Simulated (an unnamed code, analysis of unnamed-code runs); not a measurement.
# Si_Al in Al2O3 (R-3c): charge-transition levels and formation energies

Charge states of Si_Al in Al2O3 (R-3c), set against the band edges. Model: a cell of 80 host atoms with 1 Al taken out and 1 Si put in.

Method: place-levels on PBE runs: charge-transition levels and formation energies with image-charge correction and potential alignment at the atomic sites; PAW set soft_1, in the unnamed code.

Experimental background.

“Multi-petahertz electron interference in Cr:Al2O3 solid-state material” (2018, pmc:5906618) quotes from earlier work for Al2O3, alpha (corundum) (high-purity reference sample): band gap (optical band gap of host from absorption) 8.7 eV [literature value quoted for a high-purity sample; optical absorption edge, temperature …].

**1. Starting point**

The cell holds 80 atoms: 31 Al, 1 Si and 48 O. Its edges and angles: a = 10.361 Å, b = 10.361 Å, c = 10.361 Å, α = 55.3°, β = 55.3°, γ = 55.3°. It derives from Al2O3 (space group R-3c). Nearest the centre at fractional (0.426, 0.426, 0.426): Si2 at 0.00 Å, O49 at 1.87 Å, O26 at 1.87 Å, O20 at 1.87 Å, O18 at 1.99 Å, O25 at 1.99 Å, O47 at 1.99 Å, Al1 at 2.68 Å.

Coordinates:

```xyz
80
Lattice="4.8079 2.7758 8.7484 -4.8079 2.7758 8.7484 0.0000 -5.5517 8.7484" Properties=species:S:1:pos:R:3 pbc="T T T"
Al    0.0000    0.0000    8.5020
Si    0.0000    0.0000   11.1819
Al    0.0000    0.0000    1.9407
Al    0.0000    0.0000    4.6206
O     0.9320   -1.3879    5.4678
O     1.6680    0.1132    7.6549
O    -1.6680   -0.1132    5.4678
O     0.7360    1.5011    5.4678
O    -0.7360   -1.5011    7.6549
O    -0.9320    1.3879    7.6549
Al    0.0000   -2.7758   12.8762
Al    0.0000   -2.7758   15.5562
Al    0.0000   -2.7758    6.3149
Al    0.0000   -2.7758    8.9948
O     0.9320   -4.1637    9.8420
O     1.6680   -2.6626   12.0291
O    -1.6680   -2.8890    9.8420
O     0.7360   -1.2747    9.8420
O    -0.7360   -4.2769   12.0291
O    -0.9320   -1.3879   12.0291
Al   -2.4039    1.3879   12.8762
Al   -2.4039    1.3879   15.5562
Al   -2.4039    1.3879    6.3149
Al   -2.4039    1.3879    8.9948
O    -1.4719    0.0000    9.8420
O    -0.7360    1.5011   12.0291
O    -4.0719    1.2747    9.8420
O    -1.6680    2.8890    9.8420
O    -3.1399   -0.1132   12.0291
O    -3.3360    2.7758   12.0291
Al   -2.4039   -1.3879   17.2504
Al   -2.4039   -1.3879   19.9304
Al   -2.4039   -1.3879   10.6891
Al   -2.4039   -1.3879   13.3691
O    -1.4719   -2.7758   14.2162
O    -0.7360   -1.2747   16.4033
O    -4.0719   -1.5011   14.2162
O    -1.6680    0.1132   14.2162
O    -3.1399   -2.8890   16.4033
O    -3.3360    0.0000   16.4033
Al    2.4039    1.3879   12.8762
Al    2.4039    1.3879   15.5562
Al    2.4039    1.3879    6.3149
Al    2.4039    1.3879    8.9948
O     3.3360    0.0000    9.8420
O     4.0719    1.5011   12.0291
O     0.7360    1.2747    9.8420
O     3.1399    2.8890    9.8420
O     1.6680   -0.1132   12.0291
O     1.4719    2.7758   12.0291
Al    2.4039   -1.3879   17.2504
Al    2.4039   -1.3879   19.9304
Al    2.4039   -1.3879   10.6891
Al    2.4039   -1.3879   13.3691
O     3.3360   -2.7758   14.2162
O     4.0719   -1.2747   16.4033
O     0.7360   -1.5011   14.2162
O     3.1399    0.1132   14.2162
O     1.6680   -2.8890   16.4033
O     1.4719    0.0000   16.4033
Al    0.0000    2.7758   17.2504
Al    0.0000    2.7758   19.9304
Al    0.0000    2.7758   10.6891
Al    0.0000    2.7758   13.3691
O     0.9320    1.3879   14.2162
O     1.6680    2.8890   16.4033
O    -1.6680    2.6626   14.2162
O     0.7360    4.2769   14.2162
O    -0.7360    1.2747   16.4033
O    -0.9320    4.1637   16.4033
Al    0.0000    0.0000   21.6246
Al    0.0000    0.0000   24.3046
Al    0.0000    0.0000   15.0633
Al    0.0000    0.0000   17.7433
O     0.9320   -1.3879   18.5904
O     1.6680    0.1132   20.7775
O    -1.6680   -0.1132   18.5904
O     0.7360    1.5011   18.5904
O    -0.7360   -1.5011   20.7775
O    -0.9320    1.3879   20.7775
```

The host's dielectric constants go in as inputs: (3.29, 3.29, 3.26) for the electrons alone, (9.66, 9.66, 11.75) with the ions, from a response run on this crystal (DFPT, PBEsol) at that run's own cell.

The cell's shortest repeat is 9.6 Å.

**2. What was run first**

Levels follow from differences of total energies between charge states, each relaxed by itself.

Each atom starts 0.05 Å or so off its site in a random direction: a symmetric start keeps its symmetry, and would miss off-centre moves and Jahn–Teller distortions. Forces are taken at the zone centre alone. The cell holds 1 electron fewer than the neutral one, with a uniform background that keeps it neutral on the whole.

The sampling was tested on the host first: at the k-points planned (1x1x1 Gamma-centred) its energy lies 0.006 eV an atom from the dense-mesh value, under the bound of 0.02 eV set for this test; that bounds the host's error, not the defect's.

One state's input; the others differ in charge, spin, start and seed, and in occupations where the table says so.

Contents of qp1.relax_smeared/input.yaml:

```yaml
crystal:
  lattice:
    - [2.40394176, 1.38791642, 4.3742071]
    - [-2.40394176, 1.38791642, 4.3742071]
    - [0.0, -2.77583285, 4.3742071]
  atoms:
    - { symbol: Al, position: [0.64788771, 0.64788771, 0.64788771] }
    - { symbol: Al, position: [0.85211229, 0.85211229, 0.85211229] }
    - { symbol: Al, position: [0.14788771, 0.14788771, 0.14788771] }
    - { symbol: Al, position: [0.35211229, 0.35211229, 0.35211229] }
    - { symbol: O, position: [0.44385086, 0.05614914, 0.75] }
    - { symbol: O, position: [0.94385086, 0.25, 0.55614914] }
    - { symbol: O, position: [0.05614914, 0.75, 0.44385086] }
    - { symbol: O, position: [0.75, 0.44385086, 0.05614914] }
    - { symbol: O, position: [0.25, 0.55614914, 0.94385086] }
    - { symbol: O, position: [0.55614914, 0.94385086, 0.25] }
  supercell: [2, 2, 2]
  defects: [{ substitution: { at: 1, symbol: Si } }]
total_charge: 1
basis:
  ecutwfc: 420
  xc_grid: 2
hamiltonian:
  xc: pbe
  pseudopotentials: { kind: paw, paw: { folder: soft_1 } }
kpoints:
  mp_grid: { grid: [1, 1, 1] }
scf:
  occupations: { method: fermi_dirac, width: 0.01 }
  max_iter: 100
output:
  forces: true
  charged_corrections: { epsilon: [3.29, 3.29, 3.26], static_epsilon: [9.66, 9.66, 11.75] }
relax:
  f_tol: 0.01
  max_steps: 80
  random_displacement: { amplitude: 0.05, seed: 5254 }
checkpoint:
  write: "../qp1.relax_smeared.run"
  compress: false
  write_wavefunctions: true
  write_every: 100000
```

On the command line:

```console
$ dft run input.yaml --threads 4 --pin off --max-ram 11304MiB --backend cpu --events-out ev --progress --plain --runs-dir out
```

The run of this state that the levels use, under PBE:

Contents of qp1.point/input.yaml:

```yaml
crystal:
  checkpoint: "../qp1.relax_smeared.run"
  host: checkpoint
total_charge: 1
basis:
  ecutwfc: 420
  xc_grid: 2
hamiltonian:
  xc: pbe
  pseudopotentials: { kind: paw, paw: { folder: soft_1 } }
kpoints:
  mp_grid: { grid: [1, 1, 1] }
scf:
  occupations: { method: fermi_dirac, width: 0.01 }
  max_iter: 100
output:
  forces: true
  eigenvalues: true
  charged_corrections:
    epsilon: [3.29, 3.29, 3.26]
    static_epsilon: [9.66, 9.66, 11.75]
    defect_position: [0.426056, 0.426056, 0.426056]
  eigenstates: { localisation: true }
  populations: true
  band_densities: [{ bands: [v1, v1] }, { bands: [c1, c1] }]
  write_density: true
  write_potential: true
  volumetric_format: npy
checkpoint:
  read: "../qp1.relax_smeared.run"
  write: "../qp1.point.run"
  compress: false
  write_wavefunctions: false
  write_every: 100000
```

Relaxations under PBE at the zone centre alone; times on 4 threads of Arm Neoverse V2, shared host:

| charge | moment (μB) | occupations | outcome | steps | largest displacement against the far atoms (Å) | time |
| --- | --- | --- | --- | --- | --- | --- |
| 0 | 1 | fermi-dirac | converged | 7 | 0.11 | 54 s |
| +1 | 0 | fermi-dirac | converged | 6 | 0.12 | 21 s |

Single points under PBE at the zone centre alone; times on 4 threads of Arm Neoverse V2, shared host:

| charge | moment (μB) | occupations | outcome | time |
| --- | --- | --- | --- | --- |
| 0 | 1 | fermi-dirac | converged | 19 s |
| +1 | 0 | fermi-dirac | converged | 7.3 s |

Distances (Å) from Si2 to the nearest atoms after relaxation with PBE:

| charge | moment (μB) | 1. | 2. | 3. | 4. | 5. | 6. |
| --- | --- | --- | --- | --- | --- | --- | --- |
| 0 | 1 | O 1.79 | O 1.79 | O 1.79 | O 1.91 | O 1.91 | O 1.91 |
| +1 | 0 | O 1.78 | O 1.78 | O 1.78 | O 1.89 | O 1.89 | O 1.89 |

**3. Placing the levels, PBE**

A charged cell interacts with its images and the background, and its potential has another zero than the host's. place-levels removes the first by a point-charge model, screened by the static dielectric constant since the ions have relaxed around the charge, and the second by comparing potentials at atoms far from the defect.

The host is a run of the defect-free crystal in the same cutoffs, grids and k-points, so that basis and sampling errors cancel in part in the differences. The host is run in a cell of 10 atoms on a matching mesh. Its band edges are searched through the zone by a band path, so the gap is smaller than, or equal to, that on the mesh. Chemical potentials are energies per atom of Al (fcc) and Si (diamond), run with the same functional and cutoff.

Contents of levels.point.yaml:

```yaml
host:
  run: host.point.run
states: [q0_M1.point.run, qp1.point.run]
geometry_from:
  q0_M1.point.run: q0_M1.relax_smeared.run
  qp1.point.run: qp1.relax_smeared.run
  host.point.run: host.relax.run
chemical_potentials:
  Al:
    energy: -537.508808
    dataset: <sha256 of the dataset>
  Si:
    energy: -635.811046
    dataset: <sha256 of the dataset>
epsilon: [3.29, 3.29, 3.26]
static_epsilon: [9.66, 9.66, 11.75]
vertical:
  - { from: qp1.point.run, to: qp1.point_neutral.run }
```

On the command line:

```console
$ dft place-levels levels.point.yaml -- --threads 4 --pin off --max-ram 11304MiB
```

Numbers of over 12 decimals in the logs are rounded to 6 here.

The program printed:

```text
[... repeated set-up lines and file paths are left out, and long positions are rounded to six places ...]
(+1/0) 5.485 eV above the valence edge, 0.366 eV under the conduction edge
formation energy of charge +1: -0.910 eV with the Fermi level at the valence edge
formation energy of charge 0: +4.575 eV with the Fermi level at the valence edge
vertical +1 to 0: no energy, since no alignment is typed
  the change from vertical[0].from (qp1.point.run) to vertical[0].to (qp1.point_neutral.run): by its potential at epsilon [3.29, 3.29, 3.26] it stands at 0.427 0.426 0.427, with an rms radius of about 5.6 Å (3.2 3.2 3.2 Å across the planes of the cell's [...]
  edges by pbe, gap 5.851 eV; the host is sampled to repeats of 9.62 Å
  the defect's cells are sampled to repeats of 9.62 Å, like sampling
  charge +1: -44663.3595 eV with its correction of +0.247 eV, at epsilon [9.66, 9.66, 11.75], aligned at sites: +0.0203 eV, mean over 29 atomic sites at or beyond 4.81 Å from the defect at [0.4261, 0.4261, 0.4261], with +0.000000 for the charge's moments and [...]
  charge 0: +0.000 eV for its dipole among its images, +0.000 omitted
  of states[1] (qp1.point.run): it parts from the run at its places by a charge that spreads by about 3.2 Å along one vector (1.4 Å or more is wide), by its potential at epsilon [3.29, 3.29, 3.26], taken for that of held ions (one typed too small widens it), [...]
  of states[0] (q0_M1.point.run): its only k-point is the zone centre, where a defect's energies can be off by tenths of an eV or more: see "From the zone centre to a mesh" in the quickstart; stability_check_not_made
  of vertical[0].from (qp1.point.run): its only k-point is the zone centre, where a defect's energies can be off by tenths of an eV or more: see "From the zone centre to a mesh" in the quickstart; [...]
  of vertical[0].to (qp1.point_neutral.run): its only k-point is the zone centre, where a defect's energies can be off by tenths of an eV or more: see "From the zone centre to a mesh" in the quickstart
```

Wall time 0.18 s (4 threads of Arm Neoverse V2, shared host).

Levels between the charges placed, in eV above the valence top:

|  | gap (eV) | (+1/0) |
| --- | --- | --- |
| PBE | 5.85 | 5.48 |

Corrections by state:

| charge | moment (μB) | image terms and alignment (eV) | band filling (eV) | ε used | over the lowest of its charge, as the program ranks them, band filling apart (eV) |
| --- | --- | --- | --- | --- | --- |
| +1 | 0.0 | 0.247 | - | principal values (9.66, 9.66, 11.75) | 0.000 |
| 0 | 1.0 | 0.000 | - | - | 0.000 |

The charged structures listed were also run neutral, and place-levels reads from each pair, by the potential or the spins, how wide the charge is by which they differ; that can be the carrier of either run.

| charge | rms radius (Å) | spread where it is widest against the cell (Å) | wide from (Å) | reading |
| --- | --- | --- | --- | --- |
| +1 | 5.6 | 3.21 | 1.37 | wide |

The neutral runs of these pairs need not share the spin of the lowest neutral state, and very wide values only mean spread over the cell.

From the program's caveats on the states, each cut to its opening words:

- charge +1: it parts from the run at its places by a charge that spreads by about 3.2 Å along one vector (1.4 Å or more is wide), by its potential at epsilon [3.29, 3.29, [...]
- charge +1, 0 (1 μB): its only k-point is the zone centre, where a defect's energies can be off by tenths of an eV or more
- charge 0 (1 μB): flagged: stability check not made

The host's formation energy from the elements is -2.977 eV per atom; it sets how far the chemical potentials can move.

Limit set by the element alone; other compounds of these elements are not counted. Chemical potentials from the elements' reference states: Al 0.00 eV, O -4.96 eV, Si 0.00 eV. Formation energy by charge state (Al-rich; gap 5.85 eV):

| charge | at valence top (eV) | at conduction bottom (eV) | correction included (eV) |
| --- | --- | --- | --- |
| +1 | -0.91 | 4.94 | 0.25 |
| 0 | 4.57 | 4.57 | 0.00 |

Fermi level (eV), lowest formation energy (eV) and a bar from the least value:
```
     0.00      -0.91 
     0.53      -0.38 ###
     1.06       0.15 ######
     1.59       0.68 #########
     2.13       1.22 ############
     2.66       1.75 ###############
     3.19       2.28 #################
     3.72       2.81 ####################
     4.26       3.35 #######################
     4.79       3.88 ##########################
     5.32       4.41 #############################
     5.85       4.57 ##############################
```

Limit set by the element alone; other compounds of these elements are not counted. Chemical potentials from the elements' reference states: O 0.00 eV, Al -7.44 eV, Si 0.00 eV. Formation energy by charge state (O-rich; gap 5.85 eV):

| charge | at valence top (eV) | at conduction bottom (eV) | correction included (eV) |
| --- | --- | --- | --- |
| +1 | -8.35 | -2.50 | 0.25 |
| 0 | -2.87 | -2.87 | 0.00 |

```json
{"Fermi level (eV)": "0.00", "lowest formation energy (eV)": "-8.35"}
{"Fermi level (eV)": "0.53", "lowest formation energy (eV)": "-7.82"}
{"Fermi level (eV)": "1.06", "lowest formation energy (eV)": "-7.29"}
{"Fermi level (eV)": "1.59", "lowest formation energy (eV)": "-6.76"}
{"Fermi level (eV)": "2.13", "lowest formation energy (eV)": "-6.23"}
{"Fermi level (eV)": "2.66", "lowest formation energy (eV)": "-5.70"}
{"Fermi level (eV)": "3.19", "lowest formation energy (eV)": "-5.16"}
{"Fermi level (eV)": "3.72", "lowest formation energy (eV)": "-4.63"}
{"Fermi level (eV)": "4.26", "lowest formation energy (eV)": "-4.10"}
{"Fermi level (eV)": "4.79", "lowest formation energy (eV)": "-3.57"}
{"Fermi level (eV)": "5.32", "lowest formation energy (eV)": "-3.03"}
{"Fermi level (eV)": "5.85", "lowest formation energy (eV)": "-2.87"}
```

**4. Summary of results**

```
gap of the host                                                          : 5.85 eV (PBE)
level (plus 1/0)                                                         : 5.48 eV above the valence top
lowest of the charges placed, just above the valence top (0.02 eV)       : +1
lowest of the charges placed, just below the conduction bottom (0.02 eV) : 0
lowest formation energy at mid-gap of the charges run, Al-rich           : 2.01 eV
lowest formation energy at mid-gap of the charges run, O-rich            : -5.43 eV
```

What this shows: Of the charges placed (0 and +1), the lowest changes at 5.48 eV (+1/0) above the valence top, in a gap of 5.85 eV. Charges above +1 and below 0 were not placed, so these runs say nothing of levels that involve them. States placed: +1 at 0 μB; 0 at 1 μB. Other spin states or structures, where not listed, weren't placed. Si is taken at its element; compounds, which aren't counted here, bound the chemical potentials and would shift these formation energies. The lowest formation energy (O-rich) is negative across the gap, so the defect would form by itself: these chemical potentials lie beyond what competing compounds allow, or the host is unstable against it. Limits: sampling at the zone centre alone can move energies of charged and open-shell states by tenths of an eV or more in cells of this size; PBE makes the gap too small and tends to spread out bound carriers; where a gas molecule sets a chemical potential or the host's formation energy, its binding is uncorrected.

Computed beside measured:

| quantity | measured | PBE |
| --- | --- | --- |
| band gap (least gap of the host; the measured gap is an optical one, which needn't be the least gap) (eV) | 8.7 | 5.85 (-2.85 eV) |

Measured values from pmc:5906618 (2018).

**Verdict.** The band gap is off by -2.85 eV: a clear miss. Local and semilocal functionals usually give gaps below the measured ones. An optical gap can lie under the band gap by the exciton's binding. Zero-point and thermal motion shift the measured gap.

[Logs are printed without paths, hosts, clocks, repeated set-up lines and the standing remarks that a program may print on its own settings, such as how far it seeks lower states.]

[Hosts, paths, dates, database ids (printed as entryN), source tags and the programs' standing remarks are cut or masked in the printed files.]

[Where a table of states has a column of steps, it counts the stored structures, which are thinned; the runs took as many ionic steps or more.]

[A defect's name tells the site on which it was built; relaxed atoms can leave that site.]

[For some hosts the program warned that the k-mesh of the response run may be too coarse for force constants and the static dielectric constant; such warnings are not shown here.]
